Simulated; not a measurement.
## Tuning the hybrid under G0W0: CO2 (Pa-3)

Wanted: the sensitivity of G0W0 for CO2 (Pa-3) to the exact-exchange fraction.

Program: an electronic-structure code. Level of theory: G0W0 on a series of starts, plane waves, PAW. Results are calculated unless marked as measured.

Most raw output is cut from this account.

In doubt: masses and optical values from hybrid runs of this build are listed as unsure, which bears on the screening that GW takes from such a start.

## (1) The structure

The structure is cubic, space group Pa-3 (No. 205). The conventional cell has a = 5.497 Å, b = 5.497 Å, c = 5.497 Å, α = 90.00°, β = 90.00°, γ = 90.00°. C has 2 O at 1.17 Å nearest. O has 1 C at 1.17 Å nearest. Farther neighbours and most contacts between anions are not listed.

As a file:

```cif
data_structure
_symmetry_space_group_name_H-M 'Pa-3'
_symmetry_Int_Tables_number 205
_cell_length_a 5.4971
_cell_length_b 5.4971
_cell_length_c 5.4971
_cell_angle_alpha 90.000
_cell_angle_beta 90.000
_cell_angle_gamma 90.000
_cell_volume 166.11
loop_
_atom_site_label
_atom_site_type_symbol
_atom_site_symmetry_multiplicity
_atom_site_Wyckoff_symbol
_atom_site_fract_x
_atom_site_fract_y
_atom_site_fract_z
_atom_site_occupancy
C1 C 4 a 0.00000 0.00000 0.00000 1
O1 O 8 c 0.12254 0.12254 0.12254 1
```

The cell and positions are those that the Materials Project relaxed with its own functionals (PBE, PBE+U or r2SCAN), kept fixed.

## (2) Start PBE

G0W0 replaces the xc potential by the self-energy, built once from these orbitals. Only a window of levels is corrected, while the sums run over the empty bands that the input names. This step takes PAW set soft_1 files.

This step: G0W0 on PBE, plane waves, PAW; PAW set soft_1.

input.yaml reads:

```yaml
crystal:
  lattice:
    - [5.49707328, 0.0, 0.0]
    - [0.0, 5.49707328, 0.0]
    - [0.0, 0.0, 5.49707328]
  atoms:
    - { symbol: C, position: [0.0, 0.0, 0.0] }
    - { symbol: C, position: [0.5, 0.0, 0.5] }
    - { symbol: C, position: [0.5, 0.5, 0.0] }
    - { symbol: C, position: [0.0, 0.5, 0.5] }
    - { symbol: O, position: [0.12253698, 0.12253698, 0.12253698] }
    - { symbol: O, position: [0.37746302, 0.87746302, 0.62253698] }
    - { symbol: O, position: [0.62253698, 0.37746302, 0.87746302] }
    - { symbol: O, position: [0.87746302, 0.62253698, 0.37746302] }
    - { symbol: O, position: [0.87746302, 0.87746302, 0.87746302] }
    - { symbol: O, position: [0.62253698, 0.12253698, 0.37746302] }
    - { symbol: O, position: [0.37746302, 0.62253698, 0.12253698] }
    - { symbol: O, position: [0.12253698, 0.37746302, 0.62253698] }
kpoints:
  mp_grid: { grid: [2, 2, 2] }
hamiltonian:
  xc: pbe
  pseudopotentials: { kind: paw, paw: { folder: soft_1 } }
scf:
  occupations: { method: fixed }
gw:
  n_empty_bands: 692
  ecut_chi: 150.0
  qp_bands: [v4, c4]
  qp_kpoints: band_edges
  screening: { model: contour_deformation }
```

Run with:

```
> dft run input.yaml --threads 2 --pin off --max-ram 73728MiB --backend cuda --events-out ev --progress --plain --runs-dir out --devices 1 --max-vram 13GiB
```

The job ended after 9 s (1 × NVIDIA H100 80GB HBM3 (shared by 6 runs) with 2 threads of AMD EPYC 7R13 (Zen 3), shared host; peak memory 1.4 GiB; 12 s of CPU time).

Numbers from this step:

| Property | Result |
| --- | --- |
| bands summed | 724 |
| RPA ε∞ on this mesh (eigenvalues) | 1.945, 1.945, 1.945 |
| plane waves in the screening matrix | 739 |
| q-points in the mesh | 8 |
| G0W0 gap on the mesh | 10.55 eV |
| k of the valence top | 0, 0, 0 |
| k of the conduction bottom | 0, 0, 0 |
| starting gap on the mesh | 6.871 eV |
| Z at the valence top | 0.8137 |
| Z at the conduction bottom | 0.8778 |
| least direct G0W0 gap on the computed points | 10.55 eV |

The gap on the mesh goes from 6.87 eV to 10.55 eV, a correction of +3.67 eV. Between the two edge states, bare exchange in place of the xc potential would open the gap by 10.17 eV, and correlation takes back 6.50 eV.

## (3) Start PBE with 5 % exact exchange

The share of exact exchange in the start is moved, to follow start and result together. These starts are built on PBE, whatever the semilocal base run was.

This step: G0W0 on PBE with a share 0.05 of exact exchange, plane waves, PAW; PAW set soft_1.

Changes to input.yaml since step 2:

```diff
@@ -21,3 +21,3 @@
 hamiltonian:
-  xc: pbe
+  xc: { exchange: pbe, correlation: pbe, exx: { coeff: 0.05 } }
   pseudopotentials: { kind: paw, paw: { folder: soft_1 } }
```

The job ended after 33 s (1 × NVIDIA H100 80GB HBM3 (shared by 6 runs) with 2 threads; peak memory 1.6 GiB).

This step gave:

- bands summed: 724
- RPA ε∞ on this mesh (eigenvalues): 1.908, 1.908, 1.908
- plane waves in the screening matrix: 739
- q-points in the mesh: 8
- G0W0 gap on the mesh: 10.74 eV
- k of the valence top: 0, 0, 0
- k of the conduction bottom: 0, 0, 0
- starting gap on the mesh: 7.374 eV
- Z at the valence top: 0.8218
- Z at the conduction bottom: 0.8833
- least direct G0W0 gap on the computed points: 10.74 eV

Against the run with 2×2×2 mesh, 692 empty bands, screening to 150 eV, PAW set soft_1 files on PBE, the gap moves by +0.19 eV, while the start moved by +0.50 eV.

## (4) Start PBE with 20 % exact exchange

This step: G0W0 on PBE with a share 0.2 of exact exchange, plane waves, PAW; PAW set soft_1.

Changes to input.yaml since step 3:

```diff
@@ -21,3 +21,3 @@
 hamiltonian:
-  xc: { exchange: pbe, correlation: pbe, exx: { coeff: 0.05 } }
+  xc: { exchange: pbe, correlation: pbe, exx: { coeff: 0.2 } }
   pseudopotentials: { kind: paw, paw: { folder: soft_1 } }
```

It took 34 s on 1 × NVIDIA H100 80GB HBM3 (shared by 6 runs) with 2 threads; peak memory 1.6 GiB; 38 s of CPU time.

This step gave:

- bands summed: 724
- RPA ε∞ on this mesh (eigenvalues): 1.812, 1.812, 1.812
- plane waves in the screening matrix: 739
- G0W0 gap on the mesh: 11.25 eV
- k of the valence top: 0, 0, 0
- k of the conduction bottom: 0, 0, 0
- starting gap on the mesh: 8.897 eV
- least direct G0W0 gap on the computed points: 11.25 eV

Against the run with 2×2×2 mesh, 692 empty bands, screening to 150 eV, PAW set soft_1 files on PBE with 5 % exact exchange, the gap moves by +0.51 eV, while the start moved by +1.52 eV.

## (5) Start PBE with 35 % exact exchange

This step: G0W0 on PBE with a share 0.35 of exact exchange, plane waves, PAW; PAW set soft_1.

Changes to input.yaml since step 4:

```diff
@@ -21,3 +21,3 @@
 hamiltonian:
-  xc: { exchange: pbe, correlation: pbe, exx: { coeff: 0.2 } }
+  xc: { exchange: pbe, correlation: pbe, exx: { coeff: 0.35 } }
   pseudopotentials: { kind: paw, paw: { folder: soft_1 } }
```

Wall time 32 s (1 × NVIDIA H100 80GB HBM3 (shared by 6 runs) with 2 threads); peak memory 1.6 GiB.

This step gave:

```
bands summed                                 : 724
RPA ε∞ on this mesh (eigenvalues)            : 1.734, 1.734, 1.734
plane waves in the screening matrix          : 739
G0W0 gap on the mesh                         : 11.69 eV
k of the valence top                         : 0, 0, 0
k of the conduction bottom                   : 0, 0, 0
starting gap on the mesh                     : 10.44 eV
least direct G0W0 gap on the computed points : 11.69 eV
```

Against the run with 2×2×2 mesh, 692 empty bands, screening to 150 eV, PAW set soft_1 files on PBE with 20 % exact exchange, the gap moves by +0.44 eV, while the start moved by +1.54 eV.

## (6) Start PBE with 50 % exact exchange

This step: G0W0 on PBE with a share 0.5 of exact exchange, plane waves, PAW; PAW set soft_1.

Changes to input.yaml since step 5:

```diff
@@ -21,3 +21,3 @@
 hamiltonian:
-  xc: { exchange: pbe, correlation: pbe, exx: { coeff: 0.35 } }
+  xc: { exchange: pbe, correlation: pbe, exx: { coeff: 0.5 } }
   pseudopotentials: { kind: paw, paw: { folder: soft_1 } }
```

Wall time 39 s (1 × NVIDIA H100 80GB HBM3 (shared by 6 runs) with 2 threads); peak memory 1.6 GiB; 43 s of CPU time.

This step gave:

| Item | Value |
| --- | --- |
| bands summed | 724 |
| RPA ε∞ on this mesh (eigenvalues) | 1.669, 1.669, 1.669 |
| plane waves in the screening matrix | 739 |
| G0W0 gap on the mesh | 12.07 eV |
| k of the valence top | 0, 0, 0 |
| k of the conduction bottom | 0, 0, 0 |
| starting gap on the mesh | 12.00 eV |
| least direct G0W0 gap on the computed points | 12.07 eV |

Against the run with 2×2×2 mesh, 692 empty bands, screening to 150 eV, PAW set soft_1 files on PBE with 35 % exact exchange, the gap moves by +0.39 eV, while the start moved by +1.56 eV.

## (7) Start PBE with 60 % exact exchange

This step: G0W0 on PBE with a share 0.6 of exact exchange, plane waves, PAW; PAW set soft_1.

Changes to input.yaml since step 6:

```diff
@@ -21,3 +21,3 @@
 hamiltonian:
-  xc: { exchange: pbe, correlation: pbe, exx: { coeff: 0.5 } }
+  xc: { exchange: pbe, correlation: pbe, exx: { coeff: 0.6 } }
   pseudopotentials: { kind: paw, paw: { folder: soft_1 } }
```

Run time: 38 s. Hardware: 1 × NVIDIA H100 80GB HBM3 (shared by 6 runs) with 2 threads; peak memory 1.6 GiB; 39 s of CPU time.

This step gave:

```
bands summed                                 : 724
RPA ε∞ on this mesh (eigenvalues)            : 1.632, 1.632, 1.632
plane waves in the screening matrix          : 739
G0W0 gap on the mesh                         : 12.30 eV
k of the valence top                         : 0, 0, 0
k of the conduction bottom                   : 0, 0, 0
starting gap on the mesh                     : 13.06 eV
least direct G0W0 gap on the computed points : 12.30 eV
```

Against the run with 2×2×2 mesh, 692 empty bands, screening to 150 eV, PAW set soft_1 files on PBE with 50 % exact exchange, the gap moves by +0.23 eV, while the start moved by +1.05 eV.

## (8) Start Hartree-Fock

This step: G0W0 on Hartree-Fock, plane waves, PAW; PAW set soft_1.

Changes to input.yaml since step 7:

```diff
@@ -21,3 +21,3 @@
 hamiltonian:
-  xc: { exchange: pbe, correlation: pbe, exx: { coeff: 0.6 } }
+  xc: hf
   pseudopotentials: { kind: paw, paw: { folder: soft_1 } }
```

Run time: 39 s. Hardware: 1 × NVIDIA H100 80GB HBM3 (shared by 6 runs) with 2 threads; peak memory 1.6 GiB; 39 s of CPU time.

Numbers from this step:

```
bands summed                                 : 724
RPA ε∞ on this mesh (eigenvalues)            : 1.524, 1.524, 1.524
plane waves in the screening matrix          : 739
G0W0 gap on the mesh                         : 13.04 eV
k of the valence top                         : 0, 0, 0
k of the conduction bottom                   : 0, 0, 0
starting gap on the mesh                     : 17.08 eV
least direct G0W0 gap on the computed points : 13.04 eV
```

Against the run with 2×2×2 mesh, 692 empty bands, screening to 150 eV, PAW set soft_1 files on PBE with 60 % exact exchange, the gap moves by +0.73 eV, while the start moved by +4.03 eV.

## (9) The series

All with 2×2×2 mesh, 692 empty bands, screening to 150 eV, PAW set soft_1 files. The hybrids mix exact exchange into PBE; the row at zero is PBE, and that at one is Hartree-Fock, without correlation. Times are wall times on 1 × NVIDIA H100 80GB HBM3 (shared by 6 runs) with 2 threads of AMD EPYC 7R13 (Zen 3), shared host, good to a factor of about two.

| exact-exchange fraction | starting gap (eV) | G0W0 gap (eV) | shift (eV) | mean RPA ε∞ | time |
| --- | --- | --- | --- | --- | --- |
| 0 | 6.87 | 10.55 | +3.67 | 1.95 | 9 s |
| 0.05 | 7.37 | 10.74 | +3.36 | 1.91 | 33 s |
| 0.2 | 8.90 | 11.25 | +2.35 | 1.81 | 34 s |
| 0.35 | 10.44 | 11.69 | +1.24 | 1.73 | 32 s |
| 0.5 | 12.00 | 12.07 | +0.07 | 1.67 | 39 s |
| 0.6 | 13.06 | 12.30 | −0.75 | 1.63 | 38 s |
| 1 | 17.08 | 13.04 | −4.05 | 1.52 | 39 s |

How the two edges are built up, in eV (the quasiparticle level is the starting level plus Σx plus Σc less Vxc):

| run | edge | start | Σx | Σc | Vxc | Z | QP |
| --- | --- | --- | --- | --- | --- | --- | --- |
| PBE | valence top | -1.65 | -26.22 | 3.19 | -20.84 | 0.81 | -3.85 |
| PBE | conduction bottom | 5.22 | -6.47 | -3.31 | -11.26 | 0.88 | 6.70 |
| Hartree-Fock | valence top | -7.24 | -26.24 | 1.90 | -26.20 | 0.91 | -5.38 |
| Hartree-Fock | conduction bottom | 9.84 | -5.04 | -2.21 | -5.07 | 0.94 | 7.66 |

For a hybrid start, Vxc holds its share of exact exchange.

## (10) Outcome

| Quantity | Value |
| --- | --- |
| PBE | start 6.87 eV, G0W0 10.55 eV |
| PBE with 5 % exact exchange | start 7.37 eV, G0W0 10.74 eV |
| PBE with 20 % exact exchange | start 8.90 eV, G0W0 11.25 eV |
| PBE with 35 % exact exchange | start 10.44 eV, G0W0 11.69 eV |
| PBE with 50 % exact exchange | start 12.00 eV, G0W0 12.07 eV |
| PBE with 60 % exact exchange | start 13.06 eV, G0W0 12.30 eV |
| Hartree-Fock | start 17.08 eV, G0W0 13.04 eV |
| known limits | not at the basis limit; coarse k mesh |

From 0 to 1 the starting gap changes by +10.21 eV and the G0W0 gap by +2.49 eV, while the mean ε∞ goes from 1.95 to 1.52. The correction changes sign near 0.51, where start and G0W0 agree at about 12.09 eV; one over ε∞ there is 0.60. Bands and cutoff are finite, so the gap is not at the basis limit. The miss can reach some tenths of an eV and take either sign; the mesh is an error of its own. The 2×2×2 mesh is coarse for this cell (its supercell is 11 Å along the shortest edge). The RPA ε∞ on it, from the PBE start, is 1.95; such meshes misread the long-range screening, most where the gap is narrow. The program warns that the mesh is coarse for exact exchange, which bears on the hybrid start's gap.

[Paths, hosts, dates, memory and timing lines, banners, echoed tables and standing remarks are left out of the program output.]

[Logs are printed without paths, hosts, clocks, repeated set-up lines and the standing remarks that a program may print on its own settings, such as how far it seeks lower states.]

[Runs of the session that timed out or met a known fault of the program may be left out.]

[Cells called generated may have been cut or substituted from an entry of the Crystallography Open Database or the Materials Project.]

[Hosts, paths, dates, database ids (printed as entryN), source tags and the programs' standing remarks are cut or masked in the printed files.]
